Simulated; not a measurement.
# BN (Qingsongite): the gap up the ladder of methods, part 2 of 2

Wanted: a ladder of band gaps for BN (Qingsongite), from density functionals to G0W0.

Density functionals, hybrids and G0W0, plane waves, PAW. Known limits of the many-body steps: finite bands, screening cutoff and k mesh; no spin-orbit coupling in G0W0.

So far. Step 6 (PBE0 on the 8×8×8 mesh): Over mesh and listed points the gap is 6.547 eV, from k = Γ to k = (-0.500, -0.500, 0.000). The least direct gap found is 11.328 eV, at k = Γ. PBE0 against HSE06: 6.547 − 5.783 = +0.764 eV, with the same mesh, files and cutoff, and both edges at the same k points. Step 7 (DDH-PBE0 on the 8×8×8 mesh): Over mesh and listed points the gap is 6.269 eV, from k = Γ to k = (-0.500, -0.500, 0.000). The least direct gap found is 10.994 eV, at k = Γ.

In doubt: masses and optical values from hybrid runs of this build are listed as unsure (steps 9, 10), which bears on the screening that GW takes from such a start.

## Step 8: G0W0@PBE, 8×8×8 mesh, 75 empty bands, screening to 200 eV, PAW set soft_1 files

G0W0 replaces the xc potential by a self-energy built once from the orbitals of the start. Levels are corrected in the window of bands that the input names, at points of the mesh.

This step: G0W0 on PBE, plane waves, PAW; PAW set soft_1.

The input, input.yaml:

```yaml
crystal:
  lattice:
    - [0.0, 1.8075, 1.8075]
    - [1.8075, 0.0, 1.8075]
    - [1.8075, 1.8075, 0.0]
  atoms:
    - { symbol: B, position: [0.0, 0.0, 0.0] }
    - { symbol: "N", position: [0.25, 0.25, 0.25] }
kpoints:
  mp_grid: { grid: [8, 8, 8] }
hamiltonian:
  xc: pbe
  pseudopotentials: { kind: paw, paw: { folder: soft_1 } }
scf:
  occupations: { method: fixed }
gw:
  n_empty_bands: 75
  ecut_chi: 200.0
  qp_bands: [v2, c2]
  qp_kpoints: band_edges
  screening: { model: contour_deformation }
```

Started as:

```bash
dft run input.yaml --threads 3 --pin off --max-ram 92160MiB --backend cuda --events-out ev --progress --plain --runs-dir out --devices 1 --max-vram 13GiB
```

Numbers of over 12 decimals in the logs are rounded to 6 here.

The program printed:

```text
GPUs: using 1 of 1 available (devices: 1).
[...]
GPU FFT provider: cuFFT
GPU libraries: cuBLAS 13.8.2, cuFFT 12.4.0, cuSOLVER 12.3.4
Crystal: 2 atoms, lattice volume = 11.810 Å³
Basis set: ecut = 420 eV, 259 PW (Γ)
Bands: 8, of which v1, the nominal top of the filled ones, is band 4 counted from 1 (3 counted from 0)
Symmetry: 24 space group operations
[...]
k-points: 29 of 512 (time reversal used)
[...]
1     6     20.5650    -8.0587    -5.6574   -14.9582  0.8351    21.8148    21.8072  root
[...]
23     3      6.3444   -22.6411     3.8090   -17.3688  0.8077     4.8669     4.8811  root
    23     4      7.7197   -22.0573     3.3118   -17.4346  0.8159     6.3993     6.4088  root
    23     5     20.7661    -7.9987    -5.4851   -14.4877  0.8370    21.7750    21.7700  root
    23     6     22.3428    -8.4695    -6.0344   -15.6212  0.8269    23.4674    23.4600  root
[key lines of the parts left out:]
SCF converged after 6 iterations
Free energy (F): -542.279054 eV
Fermi energy:    11.169687 eV
```

Elapsed: 26 s, on 1 × NVIDIA H100 80GB HBM3 (shared by 6 runs) with 3 threads of AMD EPYC 7R13 (Zen 3), shared host; peak memory 0.97 GiB.

This step gave:

```
bands summed                                    : 79
RPA ε∞ on this mesh (eigenvalues)               : 4.384, 4.384, 4.384
plane waves in the screening matrix             : 65
G0W0 gap over the corrected points              : 6.097 eV
k of the valence top                            : 0, 0, 0
k of the conduction bottom                      : 0, -0.5, -0.5
starting gap on the mesh                        : 4.466 eV
Z at the valence top                            : 0.8250
Z at the conduction bottom                      : 0.8527
least direct G0W0 gap over the corrected points : 11.04 eV
```

Over 11 of 29 irreducible mesh points the G0W0 gap is 6.097 eV, from k = Γ to k = (0.000, -0.500, -0.500). The PBE gap of this run on the mesh is 4.466 eV. The two states that bound the G0W0 gap lie that far apart at the start, so the correction of the gap is 6.097 − 4.466 = +1.631 eV.

## Step 9: G0W0@HSE06, 8×8×8 mesh, 35 empty bands, screening to 120 eV, PAW set soft_1 files

This step: G0W0 on HSE06, plane waves, PAW; PAW set soft_1.

input.yaml: that of step 8 with these lines changed.

```diff
@@ -11,3 +11,3 @@
 hamiltonian:
-  xc: pbe
+  xc: hse06
   pseudopotentials: { kind: paw, paw: { folder: soft_1 } }
@@ -16,4 +16,4 @@
 gw:
-  n_empty_bands: 75
-  ecut_chi: 200.0
+  n_empty_bands: 35
+  ecut_chi: 120
   qp_bands: [v2, c2]
```

The program printed:

```text
GPUs: using 1 of 1 available (devices: 1).
[...]
GPU FFT provider: cuFFT
GPU libraries: cuBLAS 13.8.2, cuFFT 12.4.0, cuSOLVER 12.3.4
Crystal: 2 atoms, lattice volume = 11.810 Å³
Basis set: ecut = 420 eV, 259 PW (Γ)
Bands: 8, of which v1, the nominal top of the filled ones, is band 4 counted from 1 (3 counted from 0)
Symmetry: 24 space group operations
[...]
k-points: 29 of 512 (time reversal used)
[...]
1     5     21.2060    -8.6343    -5.0231   -14.4339  0.8544    21.9848    21.9824  root
     1     6     21.4826    -7.9308    -5.1078   -13.8895  0.8542    22.3362    22.3334  root
[...]
23     3      5.0543   -22.6430     3.7194   -18.6077  0.8302     4.7378     4.7383  root
    23     4      6.5875   -22.1142     3.3139   -18.5479  0.8376     6.3349     6.3352  root
    23     5     21.5396    -7.7469    -4.9594   -13.4111  0.8565    22.2464    22.2444  root
    23     6     23.2925    -8.3332    -5.4037   -14.4695  0.8481    24.0275    24.0251  root
[key lines of the parts left out:]
Free energy (F): -542.455996 eV
Fermi energy:    10.306477 eV
```

The job ended after 28 s (1 × NVIDIA H100 80GB HBM3 (shared by 6 runs) with 3 threads; peak memory 1.2 GiB; 26 s of CPU time).

Numbers from this step:

| Item | Value |
| --- | --- |
| bands summed | 39 |
| RPA ε∞ on this mesh (eigenvalues) | 3.928, 3.928, 3.928 |
| plane waves in the screening matrix | 27 |
| G0W0 gap over the corrected points | 6.386 eV |
| k of the valence top | 0, 0, 0 |
| k of the conduction bottom | 0, -0.5, -0.5 |
| starting gap on the mesh | 5.783 eV |
| Z at the valence top | 0.8465 |
| Z at the conduction bottom | 0.8696 |
| least direct G0W0 gap over the corrected points | 11.48 eV |

Over 11 of 29 irreducible mesh points the G0W0 gap is 6.386 eV, from k = Γ to k = (0.000, -0.500, -0.500). The HSE06 gap of this run on the mesh is 5.783 eV. The two states that bound the G0W0 gap lie that far apart at the start, so the correction of the gap is 6.386 − 5.783 = +0.603 eV. G0W0@HSE06 against G0W0@PBE with 39 bands (a further run, in the table below): 6.386 − 5.895 = +0.491 eV, with the same mesh, files and cutoffs, and both edges at the same k points.

## Step 10: G0W0@PBE0, 8×8×8 mesh, 35 empty bands, screening to 120 eV, PAW set soft_1 files

This step: G0W0 on PBE0, plane waves, PAW; PAW set soft_1.

input.yaml: that of step 9 with these lines changed.

```diff
@@ -11,3 +11,3 @@
 hamiltonian:
-  xc: hse06
+  xc: pbe0
   pseudopotentials: { kind: paw, paw: { folder: soft_1 } }
```

The program printed:

```text
GPUs: using 1 of 1 available (devices: 1).
[...]
GPU FFT provider: cuFFT
GPU libraries: cuBLAS 13.8.2, cuFFT 12.4.0, cuSOLVER 12.3.4
Crystal: 2 atoms, lattice volume = 11.810 Å³
Basis set: ecut = 420 eV, 259 PW (Γ)
Bands: 8, of which v1, the nominal top of the filled ones, is band 4 counted from 1 (3 counted from 0)
Symmetry: 24 space group operations
[...]
k-points: 29 of 512 (time reversal used)
[...]
1     5     21.5931    -8.6287    -4.9234   -14.0462  0.8598    22.0880    22.0871  root
     1     6     21.8697    -7.9268    -5.0063   -13.5023  0.8596    22.4400    22.4389  root
[...]
23     3      4.6437   -22.6478     3.6094   -19.0253  0.8369     4.6307     4.6307  root
    23     4      6.1854   -22.1234     3.2186   -18.9600  0.8437     6.2407     6.2407  root
    23     5     21.9355    -7.7380    -4.8599   -13.0100  0.8618    22.3481    22.3475  root
    23     6     23.6924    -8.3323    -5.2900   -14.0721  0.8540    24.1431    24.1422  root
[key lines of the parts left out:]
Free energy (F): -542.568453 eV
Fermi energy:    9.924109 eV
```

Run time: 31 s. Hardware: 1 × NVIDIA H100 80GB HBM3 (shared by 6 runs) with 3 threads; peak memory 1.2 GiB; 19 s of CPU time.

Numbers from this step:

| Quantity | Value |
| --- | --- |
| bands summed | 39 |
| RPA ε∞ on this mesh (eigenvalues) | 3.776, 3.776, 3.776 |
| plane waves in the screening matrix | 27 |
| G0W0 gap over the corrected points | 6.542 eV |
| k of the valence top | 0, 0, 0 |
| k of the conduction bottom | 0, -0.5, -0.5 |
| starting gap on the mesh | 6.547 eV |
| Z at the valence top | 0.8520 |
| Z at the conduction bottom | 0.8743 |
| least direct G0W0 gap over the corrected points | 11.65 eV |

Over 11 of 29 irreducible mesh points the G0W0 gap is 6.542 eV, from k = Γ to k = (0.000, -0.500, -0.500). The PBE0 gap of this run on the mesh is 6.547 eV. The two states that bound the G0W0 gap lie that far apart at the start, so the correction of the gap is 6.542 − 6.547 = −0.005 eV. G0W0@PBE0 against G0W0@HSE06 with 39 bands: 6.542 − 6.386 = +0.156 eV, with the same mesh, files and cutoffs, and both edges at the same k points.

## Step 11: All levels together

Each gap is the least one over the points named; times are wall times on shared hosts, not benchmarks. A G0W0 time includes the run's own self-consistent start. Runs with listed points see these and the mesh alone, so an edge that moves elsewhere is missed. Rows marked * are further runs, not shown as steps, whose inputs differ from the G0W0 step on the same start in the columns given; solver thresholds can differ too. Symmetry makes (-0.500, -0.500, 0.000) and (0.000, -0.500, -0.500) one point.

| level | mesh | files, cutoff | bands summed, screening | points | gap (eV) | valence top | conduction bottom | least direct gap (eV) | time |
| --- | --- | --- | --- | --- | --- | --- | --- | --- | --- |
| LDA | 10×10×10 | soft_1 PAW, 420 eV | - | mesh and listed points | 4.356 | Γ | (-0.500, -0.500, 0.000) | 8.691 | 10 s |
| PBE | 10×10×10 | soft_1 PAW, 420 eV | - | mesh and path | 4.467 | Γ | (-0.500, -0.500, 0.000) | 8.825 | 8.7 s |
| r2SCAN | 10×10×10 | soft_1 PAW, 500 eV | - | mesh and listed points | 4.988 | Γ | (-0.500, -0.500, 0.000) | 9.555 | 5.1 s |
| HSE06 | 8×8×8 | soft_1 PAW, 420 eV | - | mesh and listed points | 5.783 | Γ | (-0.500, -0.500, 0.000) | 10.563 | 36 s |
| PBE0 | 8×8×8 | soft_1 PAW, 420 eV | - | mesh and listed points | 6.547 | Γ | (-0.500, -0.500, 0.000) | 11.328 | 22 s |
| DDH-PBE0 | 8×8×8 | soft_1 PAW, 420 eV | - | mesh and listed points | 6.269 | Γ | (-0.500, -0.500, 0.000) | 10.994 | 22 s |
| G0W0@PBE* | 8×8×8 | soft_1 PAW, 420 eV | 16, 60 eV | 11 of 29 irreducible mesh points | 5.620 | Γ | (0.000, -0.500, -0.500) | 10.830 | 23 s |
| G0W0@PBE* | 8×8×8 | soft_1 PAW, 420 eV | 39, 120 eV | 11 of 29 irreducible mesh points | 5.895 | Γ | (0.000, -0.500, -0.500) | 10.882 | 16 s |
| G0W0@PBE | 8×8×8 | soft_1 PAW, 420 eV | 79, 200 eV | 11 of 29 irreducible mesh points | 6.097 | Γ | (0.000, -0.500, -0.500) | 11.041 | 26 s |
| G0W0@PBE* | 6×6×6 | soft_1 PAW, 420 eV | 39, 120 eV | 8 of 16 irreducible mesh points | 5.894 | Γ | (0.000, -0.500, -0.500) | 10.882 | 13 s |
| G0W0@HSE06 | 8×8×8 | soft_1 PAW, 420 eV | 39, 120 eV | 11 of 29 irreducible mesh points | 6.386 | Γ | (0.000, -0.500, -0.500) | 11.478 | 28 s |
| G0W0@PBE0 | 8×8×8 | soft_1 PAW, 420 eV | 39, 120 eV | 11 of 29 irreducible mesh points | 6.542 | Γ | (0.000, -0.500, -0.500) | 11.653 | 31 s |

## Step 12: Outcome

| Property | Result |
| --- | --- |
| LDA, over mesh and listed points | 4.356 eV |
| PBE, over mesh and path | 4.467 eV |
| r2SCAN, over mesh and listed points | 4.988 eV |
| HSE06, over mesh and listed points | 5.783 eV |
| PBE0, over mesh and listed points | 6.547 eV |
| DDH-PBE0, over mesh and listed points | 6.269 eV |
| G0W0@PBE (79 bands, 8×8×8), over 11 of 29 irreducible mesh points | 6.097 eV |
| G0W0@HSE06, over 11 of 29 irreducible mesh points | 6.386 eV |
| G0W0@PBE0, over 11 of 29 irreducible mesh points | 6.542 eV |
| known limits | finite bands, screening cutoff and k mesh; no spin-orbit coupling in G0W0 |

What this shows: The rows run from 4.356 eV (LDA) to 6.547 eV (PBE0). They differ in mesh, plane-wave cutoff, bands and screening cutoff of G0W0 and the points over which the gap was sought as well as in level, so only pairs that share these are like for like. PBE against LDA: 4.467 − 4.356 = +0.111 eV, with the same mesh, files and cutoff, and both edges at the same k points. PBE0 against HSE06: 6.547 − 5.783 = +0.764 eV, with the same mesh, files and cutoff, and both edges at the same k points. DDH-PBE0 against PBE0: 6.269 − 6.547 = −0.278 eV, with the same mesh, files and cutoff, and both edges at the same k points. G0W0@HSE06 against G0W0@PBE with 39 bands: 6.386 − 5.895 = +0.491 eV, with the same mesh, files and cutoffs, and both edges at the same k points. G0W0@PBE0 against G0W0@HSE06 with 39 bands: 6.542 − 6.386 = +0.156 eV, with the same mesh, files and cutoffs, and both edges at the same k points. The dielectric-dependent hybrid took 0.217 of exact exchange, against 0.25 in PBE0. G0W0@PBE (79 bands, 8×8×8) moves the gap of its own start on the mesh by 6.097 − 4.466 = +1.631 eV, between the same two levels. Both edges that PBE shows over mesh and path lie at k points where levels were corrected. Levels at other points were not corrected, so a lower G0W0 gap elsewhere in the zone is not ruled out. G0W0@HSE06 moves the gap of its own start on the mesh by 6.386 − 5.783 = +0.603 eV, between the same two levels. Both edges that HSE06 shows over mesh and listed points lie at k points where levels were corrected. Levels at other points were not corrected, so a lower G0W0 gap elsewhere in the zone is not ruled out. G0W0@PBE0 moves the gap of its own start on the mesh by 6.542 − 6.547 = −0.005 eV, between the same two levels. Both edges that PBE0 shows over mesh and listed points lie at k points where levels were corrected. Levels at other points were not corrected, so a lower G0W0 gap elsewhere in the zone is not ruled out. For G0W0@PBE: from 16 bands and 60 eV to 79 bands and 200 eV the gap moves by 6.097 − 5.620 = +0.477 eV (rung by rung 5.620, 5.895, 6.097 eV); bands and screening cutoff rise together, so their parts are not told apart. A line in one over the bands through the two highest rungs gives 6.097 + (6.097 − 5.895) × 39 / (79 − 39) = 6.294 eV, and through the pair below 5.895 + (5.895 − 5.620) × 16 / (39 − 16) = 6.086 eV. The two differ by 0.208 eV, not under the 0.030 eV asked, so the law does not hold well over these rungs and the limit is not known. The other G0W0 rows are shown at one basis each (39 bands), so their distance from the limit is not known here. With the 6×6×6 mesh in place of the 8×8×8 mesh and all else as in the G0W0@PBE row with 39 bands, the gap differs by 5.894 − 5.895 = −0.001 eV, and that of the start by 4.465 − 4.466 = −0.001 eV. The G0W0 runs are scalar-relativistic. G0W0@PBE runs of this series with other atomic data on the same mesh, not shown as steps, give 5.903 eV (hard PAW, 870 eV, 39 bands, screening to 120 eV; the table's row with the same empty bands and screening cutoff has 5.895 eV); where bands and cutoffs differ too, the part of the files is not isolated.

[Paths, hosts, dates, memory and timing lines, banners, echoed tables and standing remarks are left out of the program output.]

[Logs are printed without paths, hosts, clocks, repeated set-up lines and the standing remarks that a program may print on its own settings, such as how far it seeks lower states.]

[Runs of the session that timed out or met a known fault of the program may be left out.]

[Cells called generated may have been cut or substituted from an entry of the Crystallography Open Database or the Materials Project.]

[Hosts, paths, dates, database ids (printed as entryN), source tags and the programs' standing remarks are cut or masked in the printed files.]

[Where an RPA ε∞ is given, it is that of the G0W0 mesh and is not shown converged in it. Names of k-points follow the symmetry that the program found, which can be lower than the space group named. Band edges on a path are those of the sampled points; other points can move an edge, and change direct to indirect where valleys lie close.]

[Hybrid gaps are those of their k-mesh and are not shown converged in it.]
